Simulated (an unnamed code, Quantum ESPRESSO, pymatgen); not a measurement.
# How much do settings and programs move the PBE cell of TiO2 (Anatase)?, part 2 of 2

A determination of TiO2 (Anatase) (doi:10.1524/zkri.1972.136.3-4.273, 1972; from the Crystallography Open Database) has the symmetry I4_1/amd by its coordinates and, in the standard setting, a = 3.7842 Å, c = 9.5146 Å, at 298.15 K. Of 3 other database entries left by a screen for date, conditions and known doubts (one for each paper, copies merged, outliers from papers on other subjects dropped), 3 agree within 0.3 % on the edges; their volumes differ by 0.0 to +0.1 %. The database also has entries of this formula in P4_2/mnm, Pbca and Pbcn, which weren't examined. The runs start from another database entry of the same phase, one of these (a = 3.7850 Å, c = 9.5196 Å). The calculations give a static lattice, without the thermal and zero-point expansion that the measured cell holds, so a cell somewhat smaller than measured can be the better one. Before PBE is judged against this, how far do numerical settings and the program move its result?

Plane-wave DFT relaxations.

So far. Step 4 (PBE, cutoff 600 eV): PBE, cutoff 600 eV: volume error +2.8 %, against +2.8 % for PBE; the edges move by 0.01 % at most. Step 5 (PBE, k-mesh 13×13×13): PBE, k-mesh 13×13×13: volume error +2.8 %, against +2.8 % for PBE; the edges move by 0.00 % at most.

**6. PBE, norm-conserving**

Level of this step: DFT, PBE, plane waves, norm-conserving default files, scalar-relativistic, no spin, cell and ions relaxed at zero pressure, no thermal or zero-point expansion (unnamed code).

Norm-conserving potentials replace PAW as a check on the core treatment; they need a much higher cutoff.

input.yaml reads:

```yaml
crystal:
  lattice:
    - [-1.8925, 1.8925, 4.7598]
    - [1.8925, -1.8925, 4.7598]
    - [1.8925, 1.8925, -4.7598]
  atoms:
    - { symbol: Ti, position: [0.0, 0.0, 0.0] }
    - { symbol: Ti, position: [0.75, 0.25, 0.5] }
    - { symbol: O, position: [0.21017, 0.21017, 0.0] }
    - { symbol: O, position: [0.96017, 0.46017, 0.5] }
    - { symbol: O, position: [0.53983, 0.03983, 0.5] }
    - { symbol: O, position: [0.78983, 0.78983, 0.0] }
kpoints:
  mp_grid: { grid: [10, 10, 10] }
scf:
  occupations: { method: fermi_dirac, width: 0.05 }
hamiltonian:
  xc: pbe
  pseudopotentials: { kind: nc }
relax:
  f_tol: 0.01
  max_steps: 60
  cell: { stress_tol: 0.02 }
output:
  forces: true
  stress: true
```

The run is started by

```console
$ dft run input.yaml --threads 4 --pin off --max-ram 10240MiB --backend cpu --events-out ev --progress --plain --runs-dir out
```

Numbers of over 12 decimals in the logs are rounded to 6 here.

The log of the run:

```text
[...]
Crystal: 6 atoms, lattice volume = 68.190 Å³
Basis set: ecut = 1240 eV, 6763 PW (Γ), FFT grids on a1+a3, a2+a3, a3, exchange–correlation on 90×90×128 points (8 copies of the dense FFT grid, shifted against one another)
Bands: 30, of which v1, the nominal top of the filled ones, is band 24 counted from 1 (23 counted from 0)
Symmetry: 16 space group operations
[...]
cell:  # Å, volume = 69.9667 Å³
    - [-1.899191, 1.899191, 4.849472]
    - [1.899191, -1.899191, 4.849472]
    - [1.899191, 1.899191, -4.849472]
  atoms:
    - { symbol: Ti, position: [0, 0, 0] }
    - { symbol: Ti, position: [0.75, 0.250000, 0.5] }
    - { symbol: O, position: [0.206450, 0.206450, 0] }
    - { symbol: O, position: [0.956450, 0.456450, 0.5] }
    - { symbol: O, position: [0.543550, 0.043550, 0.5] }
    - { symbol: O, position: [0.793550, 0.793550, 0] }
[key lines of the parts left out:]
SCF converged after 8 iterations
Free energy (F): -5102.076023 eV
Fermi energy:    8.071156 eV
P = ⅓ Tr σ = 0.0030 GPa (0.030 kbar)
```

It took 1.8 min on 4 threads of Arm Neoverse V1, shared host; peak memory 1 GiB; 7.2 min of CPU time.

Conventional cell: a = 3.7984 Å (+0.37 %), c = 9.6989 Å (+1.94 %); volume 11.661 Å³ an atom.

PBE, norm-conserving: volume error +2.7 %, against +2.8 % for PBE; the edges move by 0.05 % at most.

**7. PBE (QE, GBRV)**

PBE is run once more in Quantum ESPRESSO, as an independent check.

pw.in reads:

```
&control
  calculation = 'vc-relax'
  pseudo_dir = './'
  outdir = './tmp'
  disk_io = 'none'
  tstress = .true.
  tprnfor = .true.
  forc_conv_thr = 3.89e-04
  etot_conv_thr = 1.0e-4
  nstep = 60
/
&system
  ibrav = 0
  nat = 6
  ntyp = 2
  ecutwfc = 40
  ecutrho = 240
  occupations = 'smearing'
  smearing = 'fd'
  degauss = 0.00367
/
&electrons
  conv_thr = 3.0e-08
  mixing_beta = 0.4
  electron_maxstep = 120
/
&ions
/
&cell
  press_conv_thr = 0.15
/
ATOMIC_SPECIES
  Ti 47.867 ti_pbe_v1.4.uspp.F.UPF
  O 15.999 o_pbe_v1.2.uspp.F.UPF
CELL_PARAMETERS angstrom
  -1.89250000 1.89250000 4.75980000
  1.89250000 -1.89250000 4.75980000
  1.89250000 1.89250000 -4.75980000
ATOMIC_POSITIONS crystal
  Ti 0.00000000 0.00000000 0.00000000
  Ti 0.75000000 0.25000000 0.50000000
  O 0.21017000 0.21017000 0.00000000
  O 0.96017000 0.46017000 0.50000000
  O 0.53983000 0.03983000 0.50000000
  O 0.78983000 0.78983000 0.00000000
K_POINTS automatic
  10 10 10 0 0 0
```

The run is started by

```console
$ OMP_NUM_THREADS=1 mpirun -n 4 pw.x -nk 4 -in pw.in > pw.x.log
```

The log of the run:

```text
Program PWSCF v.7.5 starts

     This program is part of the open-source Quantum ESPRESSO suite
     for quantum simulation of materials; please cite
         "P. Giannozzi et al., J. Phys.:Condens. Matter 21 395502 (2009);
         "P. Giannozzi et al., J. Phys.:Condens. Matter 29 465901 (2017);
         "P. Giannozzi et al., J. Chem. Phys. 152 154105 (2020);
          URL
     in publications or presentations arising from this work. More details at

[...]
0.00000000   0.00000259   0.00000000            0.00        0.38        0.00
   0.00000000   0.00000000   0.00000540            0.00        0.00        0.79

     Message from routine punch:
     Nothing written, as per user request (disk_io='none')

     [... timings left out ...]
=------------------------------------------------------------------------------=
   JOB DONE.
=------------------------------------------------------------------------------=
[key lines of the parts left out:]
!    total energy              =    -368.46466789 Ry
the Fermi energy is     8.1012 ev
convergence has been achieved in  15 iterations
```

Conventional cell: a = 3.8024 Å (+0.48 %), c = 9.6938 Å (+1.88 %); volume 11.679 Å³ an atom.

PBE (QE, GBRV): volume error +2.9 %, against +2.8 % for PBE; the edges move by 0.10 % at most.

**8. All runs together**

| run | Δa (%) | Δc (%) | c/a | ΔV (%) | largest atom shift from the start (Å) | wall time |
| --- | --- | --- | --- | --- | --- | --- |
| PBE | +0.38 | +1.99 | 2.5547 | +2.8 | 0.037 | 36 s |
| PBE, k-mesh 8×8×8 | +0.38 | +1.99 | 2.5547 | +2.8 | 0.037 | 15 s |
| PBE, cutoff 600 eV | +0.38 | +1.98 | 2.5543 | +2.8 | 0.036 | 26 s |
| PBE, k-mesh 13×13×13 | +0.38 | +1.99 | 2.5547 | +2.8 | 0.037 | 51 s |
| PBE, norm-conserving | +0.37 | +1.94 | 2.5534 | +2.7 | 0.036 | 1.8 min |
| PBE (QE, GBRV) | +0.48 | +1.88 | 2.5494 | +2.9 | 0.034 | – |

The measured c/a is 2.5143. Shifts are changes of fractional coordinates times the final cell. The unnamed code times are on 4 threads of Arm Neoverse V1, shared host.

**9. Results**

| Item | Value |
| --- | --- |
| measured volume | 11.354 Å³ an atom |
| PBE, base settings | 11.667 Å³ an atom (+2.8 %) |
| range over the runs of the table | +2.7 to +2.9 % |

What this shows: Among the runs of the table, settings and programs move the PBE volume by 0.1 points at most (PBE (QE, GBRV)) and single edges by 0.11 %, against a volume error of +2.8 % in the base run. A denser mesh and a higher cutoff move no edge by more than 0.02 %. Across programs and their potentials the volume differs by +0.1 points (PBE (QE, GBRV)); their own cutoffs and meshes weren't tested, so this compares set-ups and not programs. Thermal and zero-point motion add to the measured volume, from a few tenths of a percent in stiff or open networks to a few percent in soft salts, soft metals and crystals of the lightest elements. A static lattice lacks it, so the fair target lies below the measured volume, by an amount that wasn't calculated. The series held 18 more runs that this account leaves out, of which 6 used unsound settings on purpose. Their results may lie outside the ranges given here.

[Logs are printed without paths, hosts, clocks, repeated set-up lines and the standing remarks that a program may print on its own settings, such as how far it seeks lower states.]

[Hosts, paths, dates, database ids (printed as entryN), source tags and the programs' standing remarks are cut or masked in the printed files.]

[Quantum ESPRESSO's closing line is left out.]
